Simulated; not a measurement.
# Collinear magnetic orders of LaMnSbO, part 2 of 2

Aim: find out whether LaMnSbO carries moments, and which collinear order costs least.

Plane-wave spin-polarised DFT; first run at LDA; each input names its own settings.

So far, largest site moment (μB): step 2 (start 1: ferro ++) 3.86; step 3 (order 2, typed as antiferro +−) 3.83.

**4. Order 3, typed as antiferro q=(0,1/2,0) +−+−**

Level of this step: LDA; plane-wave spin-polarised DFT, collinear, default PAW files, self-consistent single point.

Wavevectors q are in fractions of the reciprocal vectors of the first cell as typed.

This order needs a doubled cell of 16 atoms.

input.yaml

```yaml
crystal:
  lattice:
    - [4.320066, 0.0, 0.0]
    - [0.0, 8.640132, 0.0]
    - [0.0, 0.0, 9.729454]
  atoms:
    - { symbol: La, position: [0.0, 0.25, 0.885753] }
    - { symbol: La, position: [0.0, 0.75, 0.885753] }
    - { symbol: La, position: [0.5, 0.0, 0.114247] }
    - { symbol: La, position: [0.5, 0.5, 0.114247] }
    - { symbol: Mn, position: [0.0, 0.0, 0.5], spin: 3.5 }
    - { symbol: Mn, position: [0.0, 0.5, 0.5], spin: -3.5 }
    - { symbol: Mn, position: [0.5, 0.25, 0.5], spin: 3.5 }
    - { symbol: Mn, position: [0.5, 0.75, 0.5], spin: -3.5 }
    - { symbol: Sb, position: [0.5, 0.0, 0.688779] }
    - { symbol: Sb, position: [0.5, 0.5, 0.688779] }
    - { symbol: Sb, position: [0.0, 0.25, 0.311221] }
    - { symbol: Sb, position: [0.0, 0.75, 0.311221] }
    - { symbol: O, position: [0.5, 0.25, 0.0] }
    - { symbol: O, position: [0.5, 0.75, 0.0] }
    - { symbol: O, position: [0.0, 0.0, 0.0] }
    - { symbol: O, position: [0.0, 0.5, 0.0] }
magnetization:
  spin_polarized: true
kpoints:
  mp_grid: { grid: [10, 5, 4] }
hamiltonian:
  xc: lda
scf:
  occupations: { method: fermi_dirac, width: 0.05 }
  lower_state_search: "off"
checkpoint:
  write: ground.run
  compress: false
  write_wavefunctions: false
  write_every: 100000
```

Launch:

```sh
$ dft run input.yaml --threads 4 --pin off --max-ram 8192MiB --backend cpu --events-out ev --progress --plain --runs-dir out
```

Numbers of over 12 decimals in the logs are rounded to 6 here.

The program printed:

```text
[...]
Crystal: 16 atoms, lattice volume = 363.161 Å³
Basis set: ecut = 420 eV, 7107 PW (Γ)
Bands: 122, of which v1, the nominal top of the filled ones, is band 94 counted from 1 (93 counted from 0)
Symmetry: 4 space group operations
[...]
k-points: 66 of 200
[...]
Starting moments: Σ|m| = 14 μB on 4 of 16 sites
[...]
Free energy (F): -67247.534595 eV
[...]
Internal energy: -67247.478253 eV  (E = F + TS)
E sigma→0 (E₀):  -67247.506424 eV
Entropy (-TS):   -0.056342 eV (-3.521 meV/atom)
Fermi energy:    10.250265 eV
[...]
[key lines of the parts left out:]
SCF converged after 15 iterations
Magnetization: 0.0000 μB (94.0000 up, 94.0000 down)
```

Wall time 88 s (4 threads of Arm Neoverse V1, shared host); peak memory 3.5 GiB.

Site moment by atom:

```csv
atom,site moment (μB)
La1,0.00
La2,0.00
La3,0.00
La4,0.00
Mn5,3.82
Mn6,-3.82
Mn7,3.82
Mn8,-3.82
Sb9,0.00
Sb10,0.00
Sb11,0.00
Sb12,0.00
O13,0.00
O14,0.00
O15,0.00
O16,0.00
```

The run ends antiferromagnetic, with moments up to 3.82 μB, 47.1 meV an atom below the first run in free energy.

**5. Start 4: antiferro q=(1/2,1/2,0) +−+−**

A self-consistent run from these starting moments shows which magnetic state they lead to.

This order needs a doubled cell of 16 atoms.

This run holds the same structure in another cell (a 4.320 → 8.640 Å, b 8.640 → 6.109 Å, γ 90.0 → 45.0°).

input.yaml

```yaml
crystal:
  lattice:
    - [8.640132, 0.0, 0.0]
    - [4.320066, 4.320066, 0.0]
    - [0.0, 0.0, 9.729454]
  atoms:
    - { symbol: La, position: [0.75, 0.5, 0.885753] }
    - { symbol: La, position: [0.25, 0.5, 0.885753] }
    - { symbol: La, position: [0.25, 0.0, 0.114247] }
    - { symbol: La, position: [0.75, 0.0, 0.114247] }
    - { symbol: Mn, position: [0.0, 0.0, 0.5], spin: 3.5 }
    - { symbol: Mn, position: [0.5, 0.0, 0.5], spin: -3.5 }
    - { symbol: Mn, position: [0.0, 0.5, 0.5], spin: 3.5 }
    - { symbol: Mn, position: [0.5, 0.5, 0.5], spin: -3.5 }
    - { symbol: Sb, position: [0.25, 0.0, 0.688779] }
    - { symbol: Sb, position: [0.75, 0.0, 0.688779] }
    - { symbol: Sb, position: [0.75, 0.5, 0.311221] }
    - { symbol: Sb, position: [0.25, 0.5, 0.311221] }
    - { symbol: O, position: [0.0, 0.5, 0.0] }
    - { symbol: O, position: [0.5, 0.5, 0.0] }
    - { symbol: O, position: [0.0, 0.0, 0.0] }
    - { symbol: O, position: [0.5, 0.0, 0.0] }
magnetization:
  spin_polarized: true
kpoints:
  mp_grid: { grid: [5, 10, 4] }
hamiltonian:
  xc: lda
scf:
  occupations: { method: fermi_dirac, width: 0.05 }
  lower_state_search: "off"
checkpoint:
  write: ground.run
  compress: false
  write_wavefunctions: false
  write_every: 100000
```

The program printed:

```text
[...]
Crystal: 16 atoms, lattice volume = 363.161 Å³
Basis set: ecut = 420 eV, 7061 PW (Γ)
Bands: 122, of which v1, the nominal top of the filled ones, is band 94 counted from 1 (93 counted from 0)
Symmetry: 8 space group operations
[...]
k-points: 54 of 200
[...]
Starting moments: Σ|m| = 14 μB on 4 of 16 sites
[...]
Free energy (F): -67247.661472 eV
[...]
Internal energy: -67247.643981 eV  (E = F + TS)
E sigma→0 (E₀):  -67247.652726 eV
Entropy (-TS):   -0.017491 eV (-1.093 meV/atom)
Fermi energy:    10.109395 eV
[...]
[key lines of the parts left out:]
SCF converged after 16 iterations
Magnetization: 0.0000 μB (94.0000 up, 94.0000 down)
```

It took 79 s on 4 threads; peak memory 3.1 GiB; 5.3 min of CPU time.

The run ends antiferromagnetic, with moments up to 3.85 μB, 55.1 meV an atom below the first run in free energy.

**6. Ranking**

Lowest of the starts tried; no proof of the ground state. Ranking, by row:

```csv
typed order,final state,order kept,energy over the lowest (meV an atom),energy (meV a magnetic atom),largest moment (μB),net moment (μB a cell),atoms
antiferro +-,antiferromagnetic,yes,0,0,3.827,0,8
"antiferro q=(1/2,1/2,0) +-+-",antiferromagnetic,yes,20.44,81.76,3.846,0,16
"antiferro q=(0,1/2,0) +-+-",antiferromagnetic,yes,28.37,113.5,3.823,0,16
ferro ++,ferromagnetic,yes,75.5,302,3.863,8.288,8
```

**7. Against a Heisenberg model**

Couplings from a run on the lowest state (constrained moments), the nearest shells, then any above a tenth of the largest J:

```csv
pair,distance (Å),mean J (meV),range within the shell (meV)
Mn–Mn,3.05,-42.2,0
Mn–Mn,4.32,-24.9,0
Mn–Mn,6.11,1.90,0
Mn–Mn,6.83,-0.547,0
Mn–Mn,8.64,0.646,0
Mn–Mn,9.16,0.388,0
Mn–Mn,9.66,0.0529,0
Mn–Mn,9.73,-0.0486,0
```

With E = −Σ J e·e over ordered pairs, summed pair by pair out to 11.49 Å, the orders cost (meV a magnetic atom):

```csv
typed order,self-consistent,from the couplings
antiferro +-,0.0,0.0
"antiferro q=(1/2,1/2,0) +-+-",81.8,-29.1
"antiferro q=(0,1/2,0) +-+-",113.5,84.5
ferro ++,302.0,339.7
```

**8. Results**

| Item | Value |
| --- | --- |
| lowest state found | antiferromagnetic (typed antiferro +−) |
| largest site moment in that state | 3.83 μB |
| net moment a cell in that state | 0 μB |
| next state | antiferromagnetic, 81.8 meV a magnetic atom higher |

What this shows: Of the runs that finished, the antiferromagnetic state from the start «antiferro +−» lies lowest, with moments up to 3.83 μB, 82 meV a magnetic atom below the next, another antiferromagnetic state. The moments on Mn change by no more than 2 % between the orders, so they keep their size. A coupling run on the lowest state with moments reads a negative rotation (-57 meV a cell at q = (-0.50, -0.50, -0.50) of its cell, a point of a coarse mesh), so another order, collinear or not, may lie lower; for orders in the ranking the self-consistent energies outweigh this reading. The couplings rank the orders otherwise than the self-consistent runs; why was not tested.

What this leaves open: Only free energies at a smearing of 0.05 eV are compared; with states at the Fermi level the differences shift at zero width. Only 4 distinct collinear end states were compared; further patterns, canted and longer-period orders are not in the ranking. The cell is a computed entry of a database, at its computed volume; whether it is the phase that this substance takes at low temperature was not checked, so the results belong to this structure alone. The program's own search for lower states was off in the run that this rests on.

[Logs and program files are shortened in this print: banners, set-up blocks, solver, clock and traceback lines can be left out without a mark of their own.]

[Logs are printed without paths, hosts, clocks, repeated set-up lines and the standing remarks that a program may print on its own settings, such as how far it seeks lower states.]

[Hosts, paths, dates, database ids (printed as entryN), source tags and the programs' standing remarks are cut or masked in the printed files.]

[Where a cell is said to come from a database of computed structures, the database is the Materials Project.]
